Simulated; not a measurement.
# V_Ce in CeO2 (Fm-3m), charge 0

Aim: the structure, spin and electronic states of V_Ce in CeO2 (Fm-3m) with charge 0. The model is a cell of 81 host atoms with 1 Ce taken out.

Main program and level: unnamed code; plane-wave PAW DFT, PBEsol+U (5 eV); relaxation and single points of a defect supercell.

In doubt: warnings of the run leave room for a lower electronic state, so energies may not be the lowest and differences between runs may mislead; a part-filled 4f shell, where there is one, can sit in one of many states, so energies may not be the lowest and differences between runs may mislead; derivatives with an open 4f shell can jump between states, which bears on forces and vibrations.

**1. The starting structure**

The cell holds 80 atoms: 26 Ce and 54 O. Cell: a = 11.485 Å, b = 11.485 Å, c = 11.485 Å, α = 60.0°, β = 60.0°, γ = 60.0°. It derives from CeO2 (space group Fm-3m). Nearest the centre at fractional (0.667, 0.333, 0.667): O60 at 2.34 Å, O33 at 2.34 Å, O36 at 2.34 Å, O44 at 2.34 Å, O68 at 2.34 Å, O42 at 2.34 Å, O70 at 2.34 Å, O62 at 2.34 Å.

Structure file:

```xyz
80
Lattice="0.0000 8.1214 8.1214 8.1214 0.0000 8.1214 8.1214 8.1214 0.0000" Properties=species:S:1:pos:R:3 pbc="T T T"
Ce    0.0000    0.0000    0.0000
O     1.3536    1.3536    1.3536
O     4.0607    4.0607    4.0607
Ce    2.7071    2.7071    0.0000
O     4.0607    4.0607    1.3536
O     6.7678    6.7678    4.0607
Ce    5.4143    5.4143    0.0000
O     6.7678    6.7678    1.3536
O     9.4750    9.4750    4.0607
Ce    2.7071    0.0000    2.7071
O     4.0607    1.3536    4.0607
O     6.7678    4.0607    6.7678
Ce    5.4143    2.7071    2.7071
O     6.7678    4.0607    4.0607
O     9.4750    6.7678    6.7678
Ce    8.1214    5.4143    2.7071
O     9.4750    6.7678    4.0607
O    12.1821    9.4750    6.7678
Ce    5.4143    0.0000    5.4143
O     6.7678    1.3536    6.7678
O     9.4750    4.0607    9.4750
Ce    8.1214    2.7071    5.4143
O     9.4750    4.0607    6.7678
O    12.1821    6.7678    9.4750
Ce   10.8286    5.4143    5.4143
O    12.1821    6.7678    6.7678
O    14.8893    9.4750    9.4750
Ce    0.0000    2.7071    2.7071
O     1.3536    4.0607    4.0607
O     4.0607    6.7678    6.7678
Ce    2.7071    5.4143    2.7071
O     4.0607    6.7678    4.0607
O     6.7678    9.4750    6.7678
Ce    5.4143    8.1214    2.7071
O     6.7678    9.4750    4.0607
O     9.4750   12.1821    6.7678
Ce    2.7071    2.7071    5.4143
O     4.0607    4.0607    6.7678
O     6.7678    6.7678    9.4750
Ce    5.4143    5.4143    5.4143
O     6.7678    6.7678    6.7678
O     9.4750    9.4750    9.4750
Ce    8.1214    8.1214    5.4143
O     9.4750    9.4750    6.7678
O    12.1821   12.1821    9.4750
Ce    5.4143    2.7071    8.1214
O     6.7678    4.0607    9.4750
O     9.4750    6.7678   12.1821
Ce    8.1214    5.4143    8.1214
O     9.4750    6.7678    9.4750
O    12.1821    9.4750   12.1821
Ce   10.8286    8.1214    8.1214
O    12.1821    9.4750    9.4750
O    14.8893   12.1821   12.1821
Ce    0.0000    5.4143    5.4143
O     1.3536    6.7678    6.7678
O     4.0607    9.4750    9.4750
Ce    2.7071    8.1214    5.4143
O     4.0607    9.4750    6.7678
O     6.7678   12.1821    9.4750
Ce    5.4143   10.8286    5.4143
O     6.7678   12.1821    6.7678
O     9.4750   14.8893    9.4750
Ce    2.7071    5.4143    8.1214
O     4.0607    6.7678    9.4750
O     6.7678    9.4750   12.1821
Ce    5.4143    8.1214    8.1214
O     6.7678    9.4750    9.4750
O     9.4750   12.1821   12.1821
O     9.4750   12.1821    9.4750
O    12.1821   14.8893   12.1821
Ce    5.4143    5.4143   10.8286
O     6.7678    6.7678   12.1821
O     9.4750    9.4750   14.8893
Ce    8.1214    8.1214   10.8286
O     9.4750    9.4750   12.1821
O    12.1821   12.1821   14.8893
Ce   10.8286   10.8286   10.8286
O    12.1821   12.1821   12.1821
O    14.8893   14.8893   14.8893
```

The host's dielectric constants go in as inputs: 6.59 for the electrons alone, 24.95 with the ions, computed on the host (DFPT, PBEsol+U).

The cell's shortest repeat is 11.5 Å.

The total moment is held at 2 μB.

**2. Relaxation, PBEsol+U (5 eV)**

Random displacements of about 0.05 Å break the site symmetry at the start, so that the relaxation can reach a distorted minimum if there is one. Forces are taken at the zone centre alone. The moment is locked at 2 μB to get this spin state; other moments, where tried, are runs of their own.

File q0_M2.relax/input.yaml:

```yaml
crystal:
  lattice:
    - [0.0, 2.70713888, 2.70713888]
    - [2.70713888, 0.0, 2.70713888]
    - [2.70713888, 2.70713888, 0.0]
  atoms:
    - { symbol: Ce, position: [0.0, 0.0, 0.0] }
    - { symbol: O, position: [0.25, 0.25, 0.25] }
    - { symbol: O, position: [0.75, 0.75, 0.75] }
  supercell: [3, 3, 3]
  defects: [{ vacancy: 69 }]
basis:
  ecutwfc: 420
  xc_grid: 2
hamiltonian:
  xc: pbesol
  hubbard:
    sites: [{ species: Ce, l: f, u_eff: 5.0 }]
    projectors: ortho-atomic
  pseudopotentials: { kind: paw, paw: { folder: soft_1 }, xc_functional: pbe }
kpoints:
  mp_grid: { grid: [1, 1, 1] }
magnetization:
  spin_polarized: true
  initial_magnetization: 2
  spin_locking: { lock_magnetization: hard }
scf:
  occupations: { method: fixed }
  max_iter: 80
output:
  forces: true
  charged_corrections:
    epsilon: 6.59
    static_epsilon: 24.95
    defect_position: [0.666667, 0.333333, 0.666667]
relax:
  f_tol: 0.02
  max_steps: 60
  random_displacement: { amplitude: 0.05, seed: 283 }
checkpoint:
  write: "../q0_M2.relax.run"
  compress: false
  write_wavefunctions: true
  write_every: 100000
```

Launch:

```bash
dft run input.yaml --threads 4 --pin off --max-ram 17899MiB --backend cpu --events-out ev --progress --plain --runs-dir out
```

Numbers of over 12 decimals in the logs are rounded to 6 here.

The log of the run:

```text
[... repeated set-up lines and file paths are left out, and long positions are rounded to six places ...]
Engine: dft, aarch64-unknown-linux-gnu
Pseudopotentials: kind: paw
Pseudopotential: Ce, paw, valence charge 12, recommended cutoff 420 eV (normal), soft_1/Ce.paw
Pseudopotential: O, paw, valence charge 6, recommended cutoff 420 eV (normal), soft_1/O.paw
Functional definition: PBEsol
  exchange = pbesol_x
  correlation = pbesol_c
Crystal: 80 atoms, lattice volume = 1071.335 Å³
Basis set: ecut = 420 eV, 20875 PW (Γ), exchange–correlation on 160×160×160 points (8 copies of the dense FFT grid, shifted against one another)
Bands: 399, of which v1, the nominal top of the filled ones, is band 318 counted from 1 (317 counted from 0)
Symmetry: 1 space group operations
k-points: 1
Non-local potential: Ce, projectors of the file, l = 0: 3, l = 1: 2, l = 2: 2, l = 3: 3
Non-local potential: O, projectors of the file, l = 0: 2, l = 1: 2, l = 2: 1
PAW form: soft (Blöchl's): semilocal exchange-correlation on the pseudo side does not see the compensation charge
PAW frozen core: Ce, regenerated for the run's functional, and the local potential with it (the file was generated under x = pbe(κ = 0.804, μ = 0.219515), c = pbe(β = 0.066725))
PAW frozen core: O, regenerated for the run's functional, and the local potential with it (the file was generated under x = pbe(κ = 0.804, μ = 0.219515), c = pbe(β = 0.066725))
PAW one-centre angular grid: Ce, 590 points (default); XC on 64 Gauss nodes
PAW one-centre angular grid: O, 110 points (default); XC on 64 Gauss nodes
Initial density: superposition of atomic densities (chi_scale 0.1, normalization cell, long waves kept (reshape's long-wave potential 0.38 eV rms))
Starting moments: Σ|m| = 2 μB on 80 of 80 sites
Initial wavefunctions: pseudopotential atomic-orbital guess
Functional: x = pbesol(κ = 0.804, μ = 0.123457), c = pbesol(β = 0.046)
SCF iter   1: F=—  HF=-198987.758597 eV  |F-HF|=—  |Δ(HF+E_count)|=         —  Δρ=4.64e-2 (↑4.05e-2 ↓4.64e-2)  dr2=8.63e1  dr2_m=3.50e-1  M=2.000 μB ∫|m|=2.098 μB  β_m=0.30  ethr=3.10e-3  ⟨swp⟩=4.0  Hψ=2778  notcnv=0  defer=142
preconditioner: auto → Resta (q_TF=auto, 2.501 Å⁻¹)  ε∞=6.5  [insulator: Δε(μ)=0.062 eV  Ē_g=11.687 eV  n_scr=282 (ndim 8)  ℏωp=27.4 eV  f_vac=0.002  ε∞_Penn≈6.5]
spin=Collinear: Resta preconditioning applied to the charge; magnetization (m = ρ↑ − ρ↓) channel mixes plain (no charge-response kernel on spin).
SCF iter   2: F=—  HF=-198974.604202 eV  |F-HF|=—  |Δ(HF+E_count)|=    1.32e1  Δρ=2.86e-2 (↑2.68e-2 ↓2.86e-2)  dr2=3.11e1  dr2_m=3.24e-1  M=2.000 μB ∫|m|=2.113 μB  β_m=0.41  ethr=3.10e-3  ⟨swp⟩=5.0  Hψ=1467  notcnv=0  defer=152
SCF iter   3: F=—  HF=-198974.589250 eV  |F-HF|=—  |Δ(HF+E_count)|=   1.50e-2  Δρ=3.16e-2 (↑2.45e-2 ↓3.16e-2)  dr2=4.59e1  dr2_m=3.51e-1  M=2.000 μB ∫|m|=2.263 μB  β_m=0.37  ethr=3.10e-3  ⟨swp⟩=4.0  Hψ=1505  notcnv=0  defer=157
SCF iter   4: F=—  HF=-198971.397234 eV  |F-HF|=—  |Δ(HF+E_count)|=    3.19e0  Δρ=1.85e-2 (↑1.71e-2 ↓1.85e-2)  dr2=1.94e1  dr2_m=1.89e-1  M=2.000 μB ∫|m|=2.279 μB  β_m=0.41  ethr=3.10e-3  ⟨swp⟩=3.5  Hψ=1078  notcnv=0  defer=157
SCF iter   5: F=—  HF=-198971.321353 eV  |F-HF|=—  |Δ(HF+E_count)|=   7.59e-2  Δρ=2.09e-2 (↑1.43e-2 ↓2.09e-2)  dr2=1.78e1  dr2_m=2.88e-1  M=2.000 μB ∫|m|=2.329 μB  β_m=0.35  ethr=3.05e-3  ⟨swp⟩=3.0  Hψ=1113  notcnv=0  defer=157
SCF iter   6: F=—  HF=-198970.526384 eV  |F-HF|=—  |Δ(HF+E_count)|=   7.95e-1  Δρ=1.34e-2 (↑1.12e-2 ↓1.34e-2)  dr2=8.52e0  dr2_m=1.21e-1  M=2.000 μB ∫|m|=2.412 μB  β_m=0.33  ethr=2.80e-3  ⟨swp⟩=3.5  Hψ=723  notcnv=0  defer=157
SCF iter   7: F=—  HF=-198970.154071 eV  |F-HF|=—  |Δ(HF+E_count)|=   3.72e-1  Δρ=1.04e-2 (↑9.59e-3 ↓1.04e-2)  dr2=5.85e0  dr2_m=1.07e-1  M=2.000 μB ∫|m|=2.463 μB  β_m=0.39  ethr=1.34e-3  ⟨swp⟩=3.5  Hψ=1056  notcnv=0  defer=158
SCF iter   8: F=—  HF=-198970.149050 eV  |F-HF|=—  |Δ(HF+E_count)|=   5.02e-3  Δρ=1.11e-2 (↑9.14e-3 ↓1.11e-2)  dr2=5.47e0  dr2_m=1.27e-1  M=2.000 μB ∫|m|=2.513 μB  β_m=0.29  ethr=9.20e-4  ⟨swp⟩=3.5  Hψ=895  notcnv=0  defer=158
SCF iter   9: F=—  HF=-198970.013112 eV  |F-HF|=—  |Δ(HF+E_count)|=   1.36e-1  Δρ=6.79e-3 (↑6.79e-3 ↓5.56e-3)  dr2=1.60e0  dr2_m=6.76e-2  M=2.000 μB ∫|m|=2.763 μB  β_m=0.34  ethr=8.60e-4  ⟨swp⟩=2.0  Hψ=760  notcnv=0  defer=157
SCF iter  10: F=—  HF=-198969.997747 eV  |F-HF|=—  |Δ(HF+E_count)|=   1.54e-2  Δρ=5.54e-3 (↑5.54e-3 ↓4.55e-3)  dr2=7.69e-1  dr2_m=1.14e-1  M=2.000 μB ∫|m|=3.052 μB  β_m=0.40  ethr=2.52e-4  ⟨swp⟩=5.0  Hψ=790  notcnv=0  defer=158
SCF iter  11: F=—  HF=-198970.078393 eV  |F-HF|=—  |Δ(HF+E_count)|=   8.06e-2  Δρ=3.47e-3 (↑3.32e-3 ↓3.47e-3)  dr2=1.97e-1  dr2_m=7.98e-2  M=2.000 μB ∫|m|=3.344 μB  β_m=0.41  ethr=1.21e-4  ⟨swp⟩=4.5  Hψ=1010  notcnv=0  defer=158
SCF iter  12: F=—  HF=-198970.120571 eV  |F-HF|=—  |Δ(HF+E_count)|=   4.22e-2  Δρ=2.33e-3 (↑1.01e-3 ↓2.33e-3)  dr2=6.45e-2  dr2_m=2.10e-2  M=2.000 μB ∫|m|=3.505 μB  β_m=0.50  ethr=3.09e-5  ⟨swp⟩=5.0  Hψ=1109  notcnv=0  defer=158
SCF iter  13: F=—  HF=-198970.146462 eV  |F-HF|=—  |Δ(HF+E_count)|=   2.59e-2  Δρ=2.56e-3 (↑2.56e-3 ↓2.12e-3)  dr2=1.68e-1  dr2_m=2.33e-2  M=2.000 μB ∫|m|=3.654 μB  β_m=0.41  ethr=1.01e-5  ⟨swp⟩=5.5  Hψ=1430  notcnv=0  defer=159
SCF iter  14: F=—  HF=-198970.137558 eV  |F-HF|=—  |Δ(HF+E_count)|=   8.90e-3  Δρ=1.27e-3 (↑1.27e-3 ↓1.08e-3)  dr2=2.11e-2  dr2_m=9.60e-3  M=2.000 μB ∫|m|=3.677 μB  β_m=0.66  ethr=1.01e-5  ⟨swp⟩=4.5  Hψ=952  notcnv=0  defer=158
SCF iter  15: F=—  HF=-198970.145241 eV  |F-HF|=—  |Δ(HF+E_count)|=   7.68e-3  Δρ=1.36e-3 (↑1.36e-3 ↓1.11e-3)  dr2=3.72e-2  dr2_m=8.00e-3  M=2.000 μB ∫|m|=3.704 μB  β_m=0.59  ethr=3.31e-6  ⟨swp⟩=6.0  Hψ=1182  notcnv=0  defer=158
SCF iter  16: F=—  HF=-198970.149059 eV  |F-HF|=—  |Δ(HF+E_count)|=   3.82e-3  Δρ=1.47e-3 (↑7.02e-4 ↓1.47e-3)  dr2=4.55e-2  dr2_m=6.06e-3  M=2.000 μB ∫|m|=3.725 μB  β_m=0.55  ethr=3.31e-6  ⟨swp⟩=4.5  Hψ=1386  notcnv=0  defer=158
SCF iter  17: F=—  HF=-198970.154345 eV  |F-HF|=—  |Δ(HF+E_count)|=   5.29e-3  Δρ=1.48e-3 (↑1.13e-3 ↓1.48e-3)  dr2=8.38e-2  dr2_m=4.21e-3  M=2.000 μB ∫|m|=3.806 μB  β_m=0.46  ethr=3.31e-6  ⟨swp⟩=4.0  Hψ=1277  notcnv=0  defer=158
SCF iter  18: F=—  HF=-198970.151016 eV  |F-HF|=—  |Δ(HF+E_count)|=   3.33e-3  Δρ=9.22e-4 (↑4.97e-4 ↓9.22e-4)  dr2=1.77e-2  dr2_m=2.48e-3  M=2.000 μB ∫|m|=3.796 μB  β_m=0.49  ethr=3.31e-6  ⟨swp⟩=4.0  Hψ=1167  notcnv=0  defer=158
SCF iter  19: F=—  HF=-198970.151475 eV  |F-HF|=—  |Δ(HF+E_count)|=   4.59e-4  Δρ=9.06e-4 (↑9.06e-4 ↓5.29e-4)  dr2=2.20e-2  dr2_m=1.68e-3  M=2.000 μB ∫|m|=3.793 μB  β_m=0.42  ethr=2.79e-6  ⟨swp⟩=2.5  Hψ=840  notcnv=0  defer=158
[...]
SCF iter   6: F=—  HF=-198971.609362 eV  |F-HF|=—  |Δ(HF+E_count)|=   2.07e-3  Δρ=1.92e-5 (↑1.92e-5 ↓1.58e-5)  dr2=9.16e-6  dr2_m=1.21e-6  M=2.000 μB ∫|m|=3.842 μB  β_m=0.38  ethr=3.96e-9  ⟨swp⟩=2.0  Hψ=1157  notcnv=0  defer=156
SCF iter   7: F=—  HF=-198971.609362 eV  |F-HF|=—  |Δ(HF+E_count)|=   2.54e-7  Δρ=2.21e-5 (↑1.11e-5 ↓2.21e-5)  dr2=9.05e-6  dr2_m=1.54e-6  M=2.000 μB ∫|m|=3.842 μB  β_m=0.41  ethr=1.44e-9  ⟨swp⟩=2.0  Hψ=954  notcnv=0  defer=156
SCF iter   8: F=—  HF=-198971.609362 eV  |F-HF|=—  |Δ(HF+E_count)|=   1.20e-7  Δρ=1.02e-5 (↑8.43e-6 ↓1.02e-5)  dr2=1.32e-6  dr2_m=5.70e-7  M=2.000 μB ∫|m|=3.842 μB  β_m=0.46  ethr=1.42e-9  ⟨swp⟩=2.0  Hψ=891  notcnv=0  defer=156
SCF iter   9: F=—  HF=-198971.609362 eV  |F-HF|=—  |Δ(HF+E_count)|=   4.88e-7  Δρ=7.05e-6 (↑5.45e-6 ↓7.05e-6)  dr2=4.16e-7  dr2_m=2.98e-7  M=2.000 μB ∫|m|=3.842 μB  β_m=0.61  ethr=2.07e-10  ⟨swp⟩=2.5  Hψ=1224  notcnv=0  defer=156
SCF iter  10: F=—  HF=-198971.609363 eV  |F-HF|=—  |Δ(HF+E_count)|=   2.64e-7  Δρ=6.71e-6 (↑4.90e-6 ↓6.71e-6)  dr2=8.12e-7  dr2_m=1.91e-7  M=2.000 μB ∫|m|=3.842 μB  β_m=0.63  ethr=6.54e-11  ⟨swp⟩=3.0  Hψ=1468  notcnv=0  defer=156
SCF iter  11: F=—  HF=-198971.609363 eV  |F-HF|=—  |Δ(HF+E_count)|=   1.61e-7  Δρ=7.94e-6 (↑3.00e-6 ↓7.94e-6)  dr2=1.21e-6  dr2_m=1.54e-7  M=2.000 μB ∫|m|=3.842 μB  β_m=0.53  ethr=6.54e-11  ⟨swp⟩=3.0  Hψ=1468  notcnv=0  defer=156
SCF iter  12: F=—  HF=-198971.609363 eV  |F-HF|=—  |Δ(HF+E_count)|=   5.51e-8  Δρ=5.52e-6 (↑4.22e-6 ↓5.52e-6)  dr2=1.21e-6  dr2_m=3.88e-8  M=2.000 μB ∫|m|=3.842 μB  β_m=0.41  ethr=6.54e-11  ⟨swp⟩=3.0  Hψ=1341  notcnv=0  defer=156
SCF iter  13: F=—  HF=-198971.609363 eV  |F-HF|=—  |Δ(HF+E_count)|=   6.00e-8  Δρ=3.60e-6 (↑1.32e-6 ↓3.60e-6)  dr2=1.99e-7  dr2_m=3.63e-8  M=2.000 μB ∫|m|=3.842 μB  β_m=0.40  ethr=6.54e-11  ⟨swp⟩=2.0  Hψ=1157  notcnv=0  defer=156
iter 14 did not close the SCF: its close was put off for a magnetic moment that had not settled (scf_convergence_deferred on its scf_iter line)
SCF iter  14: F=-198971.609363 eV  HF=-198971.609363 eV  |F-HF|=1.26e-8  |Δ(HF+E_count)|=   8.44e-9  Δρ=1.93e-6 (↑1.16e-6 ↓1.93e-6)  dr2=4.57e-8  dr2_m=1.46e-8  M=2.000 μB ∫|m|=3.842 μB  β_m=0.63  ethr=1.57e-11  ⟨swp⟩=4.0  Hψ=2143  notcnv=0
iter 15 did not close the SCF: its close was put off for a magnetic moment that had not settled (scf_convergence_deferred on its scf_iter line)
SCF iter  15: F=-198971.609363 eV  HF=-198971.609363 eV  |F-HF|=4.26e-8  |Δ(HF+E_count)|=   1.66e-8  Δρ=1.64e-6 (↑7.07e-7 ↓1.64e-6)  dr2=5.62e-8  dr2_m=6.20e-9  M=2.000 μB ∫|m|=3.842 μB  β_m=0.63  ethr=7.18e-12  ⟨swp⟩=2.0  Hψ=2216  notcnv=0
SCF iter  16: F=-198971.609363 eV  HF=-198971.609363 eV  |F-HF|=5.40e-8  |Δ(HF+E_count)|=   5.12e-9  Δρ=1.38e-6 (↑7.76e-7 ↓1.38e-6)  dr2=6.20e-8  dr2_m=2.25e-9  M=2.000 μB ∫|m|=3.842 μB  ethr=7.18e-12  ⟨swp⟩=1.5  Hψ=2167  notcnv=0
SCF 9 converged in 16 iterations: F = -198971.609363 eV  dr2 = 6.20e-8
relax step   9: F+E_penalty+E_count = -198971.60936290 eV  Δ(F+E_penalty+E_count) = -1.191e-3 eV  max|allowed force component| = 1.013e-2 eV/Å  Δτ_max = 0.0055 Å  (16 SCF iters, accepted)
NSCF: frozen V_eff on 1 k-points
the band table was solved once a step of the walk had ended and its energy, with any forces and stress, was formed, with the checks that follow a solve (3482 applications of the Hamiltonian). They found nothing against the state; [...]
SCF converged after 16 iterations
Stability checked in part: among states of this total moment the steps that led to this state did not find it unstable. No probe was made; neither looks for a lower state of another moment (fixed_total_moment; see scf.lower_state_search)
Magnetization: 2.0000 μB (319.0000 up, 317.0000 down)
Absolute magnetization: 3.8747 μB (∫|ρ↑−ρ↓|, with the PAW one-centre terms)
Spin contamination: 1.0007 ħ² per cell (⟨S²⟩ above its minimum at these occupations)
Per-site moments (μB) at R_I (Å): [(0.00204914, 0.959341), (0.0068178, 0.962362), (0.011026, 0.966177), [... 77 left out ...]
Free energy (F): -198971.609363 eV
Harris-Foulkes:  -198971.609363 eV  (|F-HF|=5.40e-8)
Internal energy: -198971.609363 eV  (E = F + TS)
E sigma→0 (E₀):  -198971.609363 eV
Fermi energy:    10.409874 (↑ 10.316338, ↓ 10.409874) eV
--- Per-component energies (eV) ---
  E_band       = 162.118244
  E_kinetic    = 15449.539606
  E_local      = -25894.271290  (includes V_loc(G=0)·N_el)
  E_nonlocal   = 5155.586636
  E_hartree    = 9632.918756
  E_xc         = -7745.172131
  E_vxc        = -9539.821920  (∫ρ·V_xc dr)
  E_hubbard    = 45.808213  (on-site DFT+U / exact-exchange correction)
  E_vhub       = 41.763490  (the Hubbard potential's part of the band-sum identity)
  E_paw        = -150887.029683  (= ΣΔE_a)
  E_vpaw       = -4316.556434  (= ΣTr[D̂ρ^β])
  E_aug_tail   = 0.041249  (compensation charges beyond the density's cutoff)
  E_ewald      = -44736.808355
  E_core_change = 7.777637  (= ΣΔE_core)
  E_smearing   = -0.000000  (= −TS)
  E_closure    = 0.000000  (closes the sum)
  Σ components = -198971.609363   (vs F -198971.609363, Δ=0.00e0)
--- Forces (eV/Å), atoms counted from 1 ---
  atom   1  Ce    -0.00106446     0.00438748     0.00176837
  atom   2  O     -0.00129872    -0.00294078     0.00219780
  [... 30 atoms left out ...]
  atom  33  O      0.00017053    -0.00305726    -0.00145337
  [... 2 atoms left out ...]
  atom  36  O      0.00276516    -0.00070314    -0.00144618
  [... 5 atoms left out ...]
  atom  42  O      0.00184336    -0.00351028     0.00140512
  [... 1 atom left out ...]
  atom  44  O     -0.00788085    -0.00280700     0.00032424
  [... 15 atoms left out ...]
  atom  60  O     -0.00791257     0.00324437     0.00275181
  [... 1 atom left out ...]
  atom  62  O     -0.00005008    -0.00426805     0.00097257
  [... 1 atom left out ...]
  atom  64  Ce    -0.00464038    -0.00858779     0.00204558
  [... 3 atoms left out ...]
  atom  68  O     -0.00052616     0.00503198    -0.00574587
  [... 1 atom left out ...]
  atom  70  O     -0.00331045    -0.00239523    -0.00355476
  [... 7 atoms left out ...]
  atom  78  Ce    -0.00483199     0.00609322     0.00009238
  [... 2 atoms left out ...]
  max |Σ_I F_I| component: 1.86e-4 eV/Å
--- Band table (eV) ---
  k-point 0 ↑: bands = ["-23.0967", "-22.9710", "-22.9699", "-22.9698", [... 391 left out ...] "13.0773", "13.0774", "13.0776", "13.0787"]
  k-point 0 ↓: bands = ["-23.0972", "-22.9718", "-22.9695", "-22.9693", [... 391 left out ...] "13.0667", "13.0736", "13.0737", "13.0763"]
Occupation matrices written to <dir>
--- The result so far, ahead of a search for a lower minimum behind the relaxation; the run's own can be another ---
--- Relaxed structure (9 steps of the walk, 7 accepted, 0 SCFs on fresh bases) ---
  F+E_penalty+E_count = -198971.60936290 eV   max|allowed force component| = 1.013e-2 eV/Å
  atoms:
    - { symbol: Ce, position: [0.000449, -0.000297, 0.000212] }
    - { symbol: O, position: [0.084470, 0.081662, 0.083746] }
    [... 30 atoms left out ...]
    - { symbol: O, position: [0.579064, 0.246796, 0.580295] }
    [... 2 atoms left out ...]
    - { symbol: O, position: [0.579143, 0.246779, 0.927346] }
    [... 5 atoms left out ...]
    - { symbol: O, position: [0.579074, 0.593755, 0.580400] }
    [... 1 atom left out ...]
    - { symbol: O, position: [0.408418, 0.419350, 0.753061] }
    [... 15 atoms left out ...]
    - { symbol: O, position: [0.926534, 0.246728, 0.580192] }
    [... 1 atom left out ...]
    - { symbol: O, position: [0.754924, 0.069257, 0.754730] }
    [... 1 atom left out ...]
    - { symbol: Ce, position: [0.667750, 0.334051, -0.001951] }
    [... 3 atoms left out ...]
    - { symbol: O, position: [0.754856, 0.421366, 0.402565] }
    [... 1 atom left out ...]
    - { symbol: O, position: [0.754899, 0.421218, 0.754777] }
    [... 7 atoms left out ...]
    - { symbol: Ce, position: [0.667712, 0.664533, 0.667554] }
    [... 82 atoms left out ...]
```

Elapsed: 11 min, on 4 threads of Arm Neoverse V2, shared host; peak memory 2.8 GiB.

Step by step:

```tsv
step	energy less that of the first step (eV)	largest force component (eV/Å)
1	0.0000	1.4084
2	0.1322	1.5390
3	-1.3126	0.3070
4	-1.4451	0.1653
5	-1.4487	0.1421
6	-1.4448	0.2089
7	-1.4502	0.1385
8	-1.4553	0.0476
9	-1.4565	0.0101
```

Relaxation steps 2, 6 were tried and not accepted.

The atoms that moved most (Å, from the sites as typed, ahead of the random displacement, the mean shift of all atoms taken out):

```tsv
atom	dx	dy	dz	length
O68	-0.075	-0.078	0.076	0.132
O70	0.077	0.076	0.075	0.131
O62	-0.075	0.075	-0.076	0.131
O33	-0.050	-0.062	-0.062	0.101
O36	0.062	0.050	-0.062	0.101
O42	0.062	-0.061	0.048	0.100
O60	-0.051	0.052	0.052	0.089
O44	0.048	-0.045	-0.047	0.081
```

The largest force component ends at 0.0101 eV/Å, within the tolerance of 0.02 eV/Å. The energy fell by 1.46 eV, counted from the randomly displaced start.

The atoms nearest to the centre after the run:

```tsv
atom	distance (Å)
O44	2.422
O60	2.437
O42	2.442
O33	2.443
O36	2.445
O62	2.476
O68	2.477
O70	2.478
```

(Part 1 of 2 ends here.)

[Logs are printed without paths, hosts, clocks, repeated set-up lines and the standing remarks that a program may print on its own settings, such as how far it seeks lower states.]

[Hosts, paths, dates, database ids (printed as entryN), source tags and the programs' standing remarks are cut or masked in the printed files.]

[A defect's name tells the site on which it was built; relaxed atoms can leave that site.]

[For some hosts the program warned that the k-mesh of the response run may be too coarse for force constants and the static dielectric constant; such warnings are not shown here.]
